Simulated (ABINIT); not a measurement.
Related calculations, starting from CdSe (F-43m).

It takes space group F-43m (No. 216, cubic). The conventional cell has a = 6.141 Å, b = 6.141 Å, c = 6.141 Å, α = 90.00°, β = 90.00°, γ = 90.00°. Cd has 4 Se at 2.66 Å nearest. Nearest to Se lie 4 Cd at 2.66 Å. Farther neighbours and most contacts between anions are not listed.

```
Cd Se
1.0
     0.00000    3.07027    3.07027
     3.07027    0.00000    3.07027
     3.07027    3.07027    0.00000
Cd Se
1 1
Direct
  0.00000 0.00000 0.00000
  0.75000 0.75000 0.75000
```

The cell and positions are those that the Materials Project relaxed with its own functionals (PBE, PBE+U or r2SCAN), kept fixed.

G0W0 on PBE (4×4×4 mesh, Godby-Needs plasmon pole), bands and screening cutoff raised together. Program: ABINIT 10.8.3.

| run | 1000 / bands | G0W0 gap (eV) |
| --- | --- | --- |
| 450 bands, screening to 274.8 eV | 2.222 | 1.217 |
| 317 bands, screening to 214.4 eV | 3.155 | 1.194 |
| 221 bands, screening to 164.9 eV | 4.525 | 1.170 |
| 107 bands, screening to 93.3 eV | 9.346 | 1.079 |
| 75 bands, screening to 68.6 eV | 13.33 | 1.030 |

Question: Fit the values against 1000 / bands by a straight line and predict the withheld run, 151 bands, screening to 123.5 eV (1000 / bands = 6.623). How good is the prediction?

Least squares: the means are x = 6.516 and y = 1.138 eV; Σ(x − x̄)(y − ȳ) = -1.494 and Σ(x − x̄)² = 88.18, so the slope is -0.01695.

G0W0: 1.248 −0.01695 x eV, with an r.m.s. residual of 0.007 eV. It predicts 1.136 eV; the run gave 1.133 eV, a miss of −0.003 eV, 2 % of the range of the series. The prediction is good.

With all rows in place the slope between neighbours lies between -0.02467 and -0.01229, so the series is no line and its intercept is not to be trusted; the two rows nearest to it give 1.272 eV.

Limits: not at the basis limit; mesh may overstate the screening; no spin-orbit coupling; coarse k mesh.

Measured cost of this study's runs, whether or not they are used above (ABINIT, PBE, CdSe, 2 atoms, cutoff 48 Ha), all on 4 MPI ranks of Arm Neoverse V1, shared host:

| run | k-mesh | bands | screening cutoff | frequencies | wall time |
| --- | --- | --- | --- | --- | --- |
| SCF | 6×6×6 | – | – | – | 38 s |
| states at fixed density | 4×4×4 | 494 | – | – | 8.7 min |
| screening | 4×4×4 | 75 | 2.5 Ha | plasmon pole | 27 s |
| G0W0 self-energy | 4×4×4 | 75 | 2.5 Ha | plasmon pole | 7.1 s |
| screening | 4×4×4 | 107 | 3.4 Ha | plasmon pole | 43 s |
| G0W0 self-energy | 4×4×4 | 107 | 3.4 Ha | plasmon pole | 9.5 s |
| screening | 4×4×4 | 151 | 4.5 Ha | plasmon pole | 1.7 min |
| G0W0 self-energy | 4×4×4 | 151 | 4.5 Ha | plasmon pole | 18 s |
| screening | 4×4×4 | 221 | 6.1 Ha | plasmon pole | 3.2 min |
| G0W0 self-energy | 4×4×4 | 221 | 6.1 Ha | plasmon pole | 46 s |
| screening | 4×4×4 | 317 | 7.9 Ha | plasmon pole | 5.8 min |
| G0W0 self-energy | 4×4×4 | 317 | 7.9 Ha | plasmon pole | 1.9 min |
| screening | 4×4×4 | 450 | 10.1 Ha | plasmon pole | 15 min |
| G0W0 self-energy | 4×4×4 | 450 | 10.1 Ha | plasmon pole | 5.7 min |

Each time is that of one step. Some steps read the files of earlier runs, which need not all be listed here.

[Paths, hosts, dates, memory and timing lines, banners, echoed tables and standing remarks are left out of the program output.]

[Logs are printed without paths, hosts, clocks, repeated set-up lines and the standing remarks that a program may print on its own settings, such as how far it seeks lower states.]

[Runs of the session that timed out or met a known fault of the program may be left out.]

[Hosts, paths, dates, database ids (printed as entryN), source tags and the programs' standing remarks are cut or masked in the printed files.]

[G0W0 gaps are taken among the corrected bands and points alone; a level outside them can change the order at an edge.]

[Where the unnamed code stands beside ABINIT at settings called matched, ABINIT's density can come from a denser mesh and the files from another edition; pairs whose starting gaps differed by over 0.03 eV were left out, so agreement reads better than it is.]
